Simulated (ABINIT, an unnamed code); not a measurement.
# BiTeI (P3m1): one start, several treatments of the self-energy

Wanted: the gap of BiTeI (P3m1) under several approximations, with cost.

Calculated with ABINIT 10.8.3; LDA and many-body steps on it, plane waves.

**Experimental background.**

- Gap 0.38 eV: experimental band gap quoted from earlier work; bulk crystal (quoted in “Infrared and Raman spectroscopy measurements of a transition in the crystal structure and a closing of the energy gap of BiTeI under pressure”, 2013, arxiv:1305.5485).

## Step 1: The starting structure

It takes space group P3m1 (No. 156, trigonal). Conventional cell: a = 4.339 Å, b = 4.339 Å, c = 6.854 Å, α = 90.00°, β = 90.00°, γ = 120.00°. Nearest to Bi lie 3 Te at 3.02 Å and 3 I at 3.25 Å. Te has 3 Bi at 3.02 Å nearest. I has 3 Bi at 3.25 Å nearest. Farther neighbours and most contacts between anions are not listed.

 The runs that relaxed it are not among those shown. Spin-orbit coupling is left out unless a step names it.

## Step 2: Empty states on the mesh, 3×3×2 mesh, 808 bands

This step: ABINIT 10.8.3; DFT, LDA, plane waves, norm-conserving pseudopotentials.

The sums over transitions need many empty states on a uniform mesh; this step solves for them.

The input, run.abi:

```
acell 3*1.0 Angstrom
rprim 
  4.339000001720 -0.000000000399 0.000000000000
  -2.169500000514 3.757684228710 0.000000000000
  0.000000000000 0.000000000000 6.854000000000
ntypat 3
znucl 83 52 53
natom 3
typat 1 2 3
xred 
  -0.000000000000 -0.000000000000 0.921045105949
  0.666666666667 0.333333333333 0.674954292903
  0.333333333333 0.666666666667 0.223300591148
pp_dirpath "pseudos"
pseudos "Bi.upf, Te.upf, I.upf"
ecut 34
ngkpt 3 3 2
nshiftk 1
shiftk 0 0 0
kptopt 1
chksymbreak 0
iscf -2
irdden 1
istwfk *1
nband 808
nbdbuf 72
tolwfr 1e-09
nstep 60
prtvol 0
indata_prefix "in"
outdata_prefix "out"
tmpdata_prefix "tmp"
```

Command:

```sh
$ OMP_NUM_THREADS=1 mpirun -n 8 abinit run.abi > log
```

Numbers of over 12 decimals in the logs are rounded to 6 here.

What it wrote:

```text
.Version 10.8.3 of ABINIT. v10.8.2 released Aug 2026.

 Symmetries : space group P3 m 1 (#156); Bravais hP (primitive hexag.)
[... echo of the input left out ...]
== DATASET  1 ==================================================================
-   mpi_nproc: 8, omp_nthreads: 1 (-1 if OMP is not activated)
-    --> not optimal distribution: autoparal keyword recommended in input file <--

--- !DatasetInfo
iteration_state: {dtset: 1, }
dimensions: {natom: 3, nkpt: 6, mband: 808, nsppol: 1, nspinor: 1, nspden: 1, mpw: 7173, }
cutoff_energies: {ecut:  34.0, pawecutdg:  -1.0, }
[...]
7.54460    7.54950    7.54973    7.56215    7.56563    7.56995    7.57078    7.58041
   7.58481    7.58685    7.58951    7.59802    7.60030    7.64402    7.64924    7.65841
 prteigrs : prtvol=0 or 1, do not print more k-points.

== END DATASET(S) ==============================================================
================================================================================

 -outvars: echo values of variables after computation  --------
            nband         808
             nkpt           6
          spgroup         156
 [... the other variables as echoed above ...]

 Calculation completed.
```

It took 12 min on 8 MPI ranks of Arm Neoverse V1, shared host; peak memory 1.4 GiB; 1.6 h of CPU time.

Numbers from this step:

```
gap                                                           : 1.118 eV
k of the valence top                                          : 0, 0, 0.5
k of the conduction bottom                                    : 0, 0, 0.5
least direct gap                                              : 1.118 eV
k points computed                                             : 6
lowest point of the top converged band, above the valence top : 187.6837 eV
```

On this mesh the gap is 1.118 eV.

The density comes from a self-consistent run that is not shown.

## Step 3: Screening, 3×3×2 mesh, 311 bands, screening to 176.9 eV

The RPA dielectric matrix is built and inverted for each q.

This step: RPA screening on LDA, plane waves, norm-conserving pseudopotentials.

Edit run.abi of step 2 so:

```diff
@@ -21,10 +21,11 @@
 chksymbreak 0
-iscf -2
-irdden 1
 istwfk *1
-nband 808
-nbdbuf 72
-tolwfr 1e-09
-nstep 60
-prtvol 0
+occopt 1
+irdwfk 1
+optdriver 3
+nband 311
+ecuteps 6.5
+inclvkb 2
+awtr 1
+symchi 1
 indata_prefix "in"
```

What it wrote:

```text
.Version 10.8.3 of ABINIT. v10.8.2 released Aug 2026.

 Symmetries : space group P3 m 1 (#156); Bravais hP (primitive hexag.)
[... echo of the input left out ...]
== DATASET  1 ==================================================================
-   mpi_nproc: 8, omp_nthreads: 1 (-1 if OMP is not activated)

--- !DatasetInfo
iteration_state: {dtset: 1, }
dimensions: {natom: 3, nkpt: 6, mband: 311, nsppol: 1, nspinor: 1, nspden: 1, mpw: 7173, }
cutoff_energies: {ecut:  34.0, pawecutdg:  -1.0, }
electrons: {nelect:   3.80000000E+01, charge:   0.00000000E+00, occopt:   1.00000000E+00, tsmear:   1.00000000E-02, }

 SCREENING: Calculation of the susceptibility and dielectric matrices

 Based on a program developped by R.W. Godby, V. Olevano, G. Onida, and L. Reining.
 Incorporated in ABINIT by V. Olevano, G.-M. Rignanese, and M. Torrent.
.Using double precision arithmetic ; gwpc =  8

[... cell and pseudopotentials left out ...]
--------------------------------------------------------------------------------

 ==== K-mesh for the wavefunctions ====
 Number of points in the irreducible wedge :     6
[... list of points left out ...]
 Together with  6 symmetry operations and time-reversal symmetry
 yields    18 points in the full Brillouin Zone.

 ==== Q-mesh for the screening function ====
 Number of points in the irreducible wedge :     6
[... list of points left out ...]
 Together with  6 symmetry operations and time-reversal symmetry
 yields    18 points in the full Brillouin Zone.

 setmesh: FFT mesh size selected  =    27x   27x   50
          total number of points  =        36450

 vcoul_init : cutoff-mode = AUXILIARY_FUNCTION
 q-points for optical limit:   1
     1)      0.000010    0.000020    0.000030

- screening: taking advantage of time-reversal symmetry
- Maximum band index for partially occupied states nbvw = 19
- Remaining bands to be divided among processors   nbcw = 292
- Number of bands treated by each node ~36

 Number of electrons calculated from density =   38.0000; Expected =   38.0000
 average of density, n =  0.050389
 r_s =    1.6795
 omega_plasma =   21.6532 [eV]

 calculating chi0 at frequencies [eV] :
  1    0.000000E+00    0.000000E+00
  2    0.000000E+00    2.165320E+01

--------------------------------------------------------------------------------
  q-point number  1        q = ( 0.000000, 0.000000, 0.000000) [r.l.u.]
--------------------------------------------------------------------------------
[... chi0 elements left out ...]
 For q-point:  0.000010 0.000020 0.000030
  dielectric constant =  15.6336
  dielectric constant without local fields =  18.9607

  Average fulfillment of the sum rule on Im[epsilon] for q-point    1 :    116.10  [%]
[... wings left out ...]
  q-point number  2        q = ( 0.333333, 0.000000, 0.000000) [r.l.u.]
--------------------------------------------------------------------------------
[... chi0 elements left out ...]
  Average fulfillment of the sum rule on Im[epsilon] for q-point    2 :    124.61  [%]

 [... 4 further q-points ...]
```

The job ended after 87 s (8 MPI ranks; peak memory 2.6 GiB).

This step gave:

```
ε∞ with local fields, on this mesh, along the program's q direction : 15.63
the same without local fields                                       : 18.96
plasma frequency                                                    : 21.65 eV
plane waves in the screening matrix                                 : 603
```

Local fields lower ε∞ by 18 %. On a Γ-centred mesh this coarse the value itself is usually too large, while a short band sum pulls it down.

## Step 4: G0W0, Godby-Needs plasmon pole

The self-energy is evaluated for the states that the input lists, and the levels follow from it, in one-shot runs by the linearised quasiparticle equation.

This step: G0W0 on LDA, plane waves, norm-conserving pseudopotentials.

Edit run.abi of step 3 so:

```diff
@@ -24,8 +24,17 @@
 irdwfk 1
-optdriver 3
+optdriver 4
 nband 311
+gwcalctyp 0
+ecutsigx 34
+symsigma 1
+nkptgw 2
+kptgw 
+  0.0000000000 0.0000000000 0.5000000000
+  0.0000000000 0.0000000000 0.0000000000
+bdgw 
+  17 22
+  17 22
 ecuteps 6.5
-inclvkb 2
-awtr 1
-symchi 1
+irdscr 1
+ppmodel 1
 indata_prefix "in"
```

What it wrote:

```text
.Version 10.8.3 of ABINIT. v10.8.2 released Aug 2026.

 Symmetries : space group P3 m 1 (#156); Bravais hP (primitive hexag.)
[... echo of the input left out ...]
== DATASET  1 ==================================================================
-   mpi_nproc: 8, omp_nthreads: 1 (-1 if OMP is not activated)

--- !DatasetInfo
iteration_state: {dtset: 1, }
dimensions: {natom: 3, nkpt: 6, mband: 311, nsppol: 1, nspinor: 1, nspden: 1, mpw: 7173, }
cutoff_energies: {ecut:  34.0, pawecutdg:  -1.0, }
electrons: {nelect:   3.80000000E+01, charge:   0.00000000E+00, occopt:   1.00000000E+00, tsmear:   1.00000000E-02, }

 SIGMA: Calculation of the GW corrections

 Based on a program developped by R.W. Godby, V. Olevano, G. Onida, and L. Reining.
 Incorporated in ABINIT by V. Olevano, G.-M. Rignanese, and M. Torrent.
.Using double precision arithmetic ; gwpc =  8

[... cell and pseudopotentials left out ...]
--------------------------------------------------------------------------------

 ==== K-mesh for the wavefunctions ====
 Number of points in the irreducible wedge :     6
[... list of points left out ...]
 Together with  6 symmetry operations and time-reversal symmetry
 yields    18 points in the full Brillouin Zone.

 ==== Q-mesh for screening function ====
 Number of points in the irreducible wedge :     6
[... list of points left out ...]
 Together with  6 symmetry operations and time-reversal symmetry
 yields    18 points in the full Brillouin Zone.

 vcoul_init : cutoff-mode = AUXILIARY_FUNCTION
 q-points for optical limit:   1
     1)      0.000010    0.000020    0.000030
 setmesh: FFT mesh size selected  =    40x   40x   72
          total number of points  =       115200

 Number of electrons calculated from density =   38.0000; Expected =   38.0000
 average of density, n =  0.050389
 r_s =    1.6795
 omega_plasma =   21.6532 [eV]

 === KS Band Gaps ===
  >>>> For spin  1
   Minimum direct gap =   1.1181 [eV], located at k-point      :   0.0000  0.0000  0.5000
   Fundamental gap    =   1.1181 [eV], Top of valence bands at :   0.0000  0.0000  0.5000
                                       Bottom of conduction at :   0.0000  0.0000  0.5000
 SIGMA fundamental parameters:
 PLASMON POLE MODEL  1
 number of plane-waves for SigmaX                 7173
 number of plane-waves for SigmaC and W            603
 number of plane-waves for wavefunctions          7173
 number of bands                                   311
 number of independent spin polarizations            1
 number of spinorial components                      1
 number of k-points in IBZ                           6
 number of q-points in IBZ                           6
 number of symmetry operations                       6
 number of k-points in BZ                           18
 number of q-points in BZ                           18
 number of frequencies for dSigma/dE                 9
 frequency step for dSigma/dE [eV]                0.25
 number of omega for Sigma on real axis              0
 max omega for Sigma on real axis  [eV]           0.00
 zcut for avoiding poles [eV]                     0.10

 EPSILON^-1 parameters (SCR file):
 dimension of the eps^-1 matrix on file            603
 dimension of the eps^-1 matrix used               603
 number of plane-waves for wavefunctions          7173
 number of bands                                   311
 number of q-points in IBZ                           6
 number of frequencies                               2
 number of real frequencies                          1
 number of imag frequencies                          1

 matrix elements of self-energy operator (all in [eV])

 Perturbative Calculation

--- !SelfEnergy_ee
iteration_state: {dtset: 1, }
kpoint     : [   0.000,    0.000,    0.500, ]
spin       : 1
KS_gap     :    1.118
QP_gap     :    1.581
Delta_QP_KS:    0.463
data: !SigmaeeData |
     Band     E0 <VxcDFT>   SigX SigC(E0)      Z dSigC/dE  Sig(E)    E-E0       E
       17   2.320 -11.982 -14.297   1.487   0.778  -0.285 -12.626  -0.645   1.675
       18   2.320 -11.982 -14.297   1.487   0.778  -0.285 -12.626  -0.645   1.675
       19   2.933 -12.013 -13.441   0.782   0.783  -0.277 -12.519  -0.506   2.427
       20   4.051 -10.935  -7.905  -3.084   0.794  -0.260 -10.978  -0.043   4.008
       21   4.757 -11.357  -8.547  -2.948   0.789  -0.267 -11.466  -0.109   4.648
       22   4.757 -11.357  -8.547  -2.948   0.789  -0.267 -11.466  -0.109   4.648

--- !SelfEnergy_ee
iteration_state: {dtset: 1, }
kpoint     : [   0.000,    0.000,    0.000, ]
spin       : 1
KS_gap     :    2.321
QP_gap     :    2.952
Delta_QP_KS:    0.631
data: !SigmaeeData |
     Band     E0 <VxcDFT>   SigX SigC(E0)      Z dSigC/dE  Sig(E)    E-E0       E
[...]
20   4.503 -10.960  -7.843  -3.127   0.789  -0.268 -10.967  -0.007   4.496
       21   5.048 -11.603  -8.733  -3.017   0.787  -0.271 -11.719  -0.115   4.932
       22   5.048 -11.603  -8.733  -3.017   0.787  -0.271 -11.719  -0.115   4.932

== END DATASET(S) ==============================================================
================================================================================

 -outvars: echo values of variables after computation  --------
           etotal      0.0000000000E+00
            nband         311
             nkpt           6
          spgroup         156
 [... the other variables as echoed above ...]

 Calculation completed.
```

It took 52 s on 8 MPI ranks; peak memory 3 GiB.

This step gave:

- G0W0 gap on the points computed: 1.581 eV
- starting gap on the mesh: 1.118 eV
- k of the valence top: 0, 0, 0.5
- k of the conduction bottom: 0, 0, 0.5
- Z at the valence top: 0.783
- Z at the conduction bottom: 0.794
- least direct G0W0 gap on the computed points: 1.581 eV

The gap on the mesh goes from 1.12 eV to 1.58 eV, a correction of +0.46 eV.

## Step 5: G0W0, von der Linden-Horsch plasmon pole

Edit run.abi of step 4 so:

```diff
@@ -38,3 +38,3 @@
 irdscr 1
-ppmodel 1
+ppmodel 3
 indata_prefix "in"
```

What it wrote:

```text
.Version 10.8.3 of ABINIT. v10.8.2 released Aug 2026.

 Symmetries : space group P3 m 1 (#156); Bravais hP (primitive hexag.)
[... echo of the input left out ...]
== DATASET  1 ==================================================================
-   mpi_nproc: 8, omp_nthreads: 1 (-1 if OMP is not activated)

--- !DatasetInfo
iteration_state: {dtset: 1, }
dimensions: {natom: 3, nkpt: 6, mband: 311, nsppol: 1, nspinor: 1, nspden: 1, mpw: 7173, }
cutoff_energies: {ecut:  34.0, pawecutdg:  -1.0, }
electrons: {nelect:   3.80000000E+01, charge:   0.00000000E+00, occopt:   1.00000000E+00, tsmear:   1.00000000E-02, }

 SIGMA: Calculation of the GW corrections

 Based on a program developped by R.W. Godby, V. Olevano, G. Onida, and L. Reining.
 Incorporated in ABINIT by V. Olevano, G.-M. Rignanese, and M. Torrent.
.Using double precision arithmetic ; gwpc =  8

[... cell and pseudopotentials left out ...]
--------------------------------------------------------------------------------

 ==== K-mesh for the wavefunctions ====
 Number of points in the irreducible wedge :     6
[... list of points left out ...]
 Together with  6 symmetry operations and time-reversal symmetry
 yields    18 points in the full Brillouin Zone.

 ==== Q-mesh for screening function ====
 Number of points in the irreducible wedge :     6
[... list of points left out ...]
 Together with  6 symmetry operations and time-reversal symmetry
 yields    18 points in the full Brillouin Zone.

 vcoul_init : cutoff-mode = AUXILIARY_FUNCTION
 q-points for optical limit:   1
     1)      0.000010    0.000020    0.000030
 setmesh: FFT mesh size selected  =    40x   40x   72
          total number of points  =       115200

 Number of electrons calculated from density =   38.0000; Expected =   38.0000
[...]
number of omega for Sigma on real axis              0
 max omega for Sigma on real axis  [eV]           0.00
 zcut for avoiding poles [eV]                     0.10

 EPSILON^-1 parameters (SCR file):
 dimension of the eps^-1 matrix on file            603
 dimension of the eps^-1 matrix used               603
 number of plane-waves for wavefunctions          7173
 number of bands                                   311
 number of q-points in IBZ                           6
 number of frequencies                               2
 number of real frequencies                          1
 number of imag frequencies                          1

 matrix elements of self-energy operator (all in [eV])

 Perturbative Calculation

--- !SelfEnergy_ee
iteration_state: {dtset: 1, }
kpoint     : [   0.000,    0.000,    0.500, ]
spin       : 1
KS_gap     :    1.118
QP_gap     :    1.651
Delta_QP_KS:    0.533
data: !SigmaeeData |
     Band     E0 <VxcDFT>   SigX SigC(E0)      Z dSigC/dE  Sig(E)    E-E0       E
       17   2.320 -11.982 -14.297   0.991   0.835  -0.197 -13.088  -1.106   1.214
       18   2.320 -11.982 -14.297   0.991   0.835  -0.197 -13.088  -1.106   1.214
       19   2.933 -12.013 -13.441   0.295   0.838  -0.194 -12.963  -0.950   1.983
[...]
--- !SelfEnergy_ee
iteration_state: {dtset: 1, }
kpoint     : [   0.000,    0.000,    0.000, ]
spin       : 1
KS_gap     :    2.321
QP_gap     :    3.012
Delta_QP_KS:    0.691
data: !SigmaeeData |
     Band     E0 <VxcDFT>   SigX SigC(E0)      Z dSigC/dE  Sig(E)    E-E0       E
[...]
21   5.048 -11.603  -8.733  -3.398   0.840  -0.191 -12.047  -0.443   4.604
       22   5.048 -11.603  -8.733  -3.398   0.840  -0.191 -12.047  -0.443   4.604

== END DATASET(S) ==============================================================
================================================================================

 -outvars: echo values of variables after computation  --------
           etotal      0.0000000000E+00
            nband         311
             nkpt           6
          spgroup         156
 [... the other variables as echoed above ...]

 Calculation completed.
```

It took 27 s on 8 MPI ranks; peak memory 2.5 GiB; 3.6 min of CPU time.

This step gave:

* G0W0 gap on the points computed: 1.651 eV
* starting gap on the mesh: 1.118 eV
* k of the valence top: 0, 0, 0.5
* k of the conduction bottom: 0, 0, 0.5
* Z at the valence top: 0.838
* Z at the conduction bottom: 0.846
* least direct G0W0 gap on the computed points: 1.651 eV

Against G0W0 in ABINIT (3×3×2 mesh, 311 bands, screening to 176.9 eV, Godby-Needs plasmon pole), the gap moves by +0.070 eV.

## Step 6: G0W0, Hybertsen-Louie plasmon pole

Edit run.abi of step 5 so:

```diff
@@ -38,3 +38,3 @@
 irdscr 1
-ppmodel 3
+ppmodel 2
 indata_prefix "in"
```

What it wrote:

```text
.Version 10.8.3 of ABINIT. v10.8.2 released Aug 2026.

 Symmetries : space group P3 m 1 (#156); Bravais hP (primitive hexag.)
[... echo of the input left out ...]
== DATASET  1 ==================================================================
-   mpi_nproc: 8, omp_nthreads: 1 (-1 if OMP is not activated)

--- !DatasetInfo
iteration_state: {dtset: 1, }
dimensions: {natom: 3, nkpt: 6, mband: 311, nsppol: 1, nspinor: 1, nspden: 1, mpw: 7173, }
cutoff_energies: {ecut:  34.0, pawecutdg:  -1.0, }
[...]
Band     E0 <VxcDFT>   SigX SigC(E0)      Z dSigC/dE  Sig(E)    E-E0       E
[...]
21   5.048 -11.603  -8.733  -3.285   0.832  -0.203 -11.949  -0.345   4.702
       22   5.048 -11.603  -8.733  -3.285   0.832  -0.203 -11.949  -0.345   4.702

== END DATASET(S) ==============================================================
================================================================================

 -outvars: echo values of variables after computation  --------
           etotal      0.0000000000E+00
            nband         311
             nkpt           6
          spgroup         156
 [... the other variables as echoed above ...]

 Calculation completed.
```

It took 51 s on 8 MPI ranks; peak memory 2.8 GiB.

Numbers from this step:

| Quantity | Value |
| --- | --- |
| G0W0 gap on the points computed | 1.622 eV |
| starting gap on the mesh | 1.118 eV |
| k of the valence top | 0, 0, 0.5 |
| k of the conduction bottom | 0, 0, 0.5 |
| least direct G0W0 gap on the computed points | 1.622 eV |

Against G0W0 in ABINIT (3×3×2 mesh, 311 bands, screening to 176.9 eV, Godby-Needs plasmon pole), the gap moves by +0.041 eV.

[end of part 1 of 2]

[Paths, hosts, dates, memory and timing lines, banners, echoed tables and standing remarks are left out of the program output.]

[Logs are printed without paths, hosts, clocks, repeated set-up lines and the standing remarks that a program may print on its own settings, such as how far it seeks lower states.]

[Runs of the session that timed out or met a known fault of the program may be left out.]

[Hosts, paths, dates, database ids (printed as entryN), source tags and the programs' standing remarks are cut or masked in the printed files.]

[G0W0 gaps are taken among the corrected bands and points alone; a level outside them can change the order at an edge.]

[Where the unnamed code stands beside ABINIT at settings called matched, ABINIT's density can come from a denser mesh and the files from another edition; pairs whose starting gaps differed by over 0.03 eV were left out, so agreement reads better than it is.]
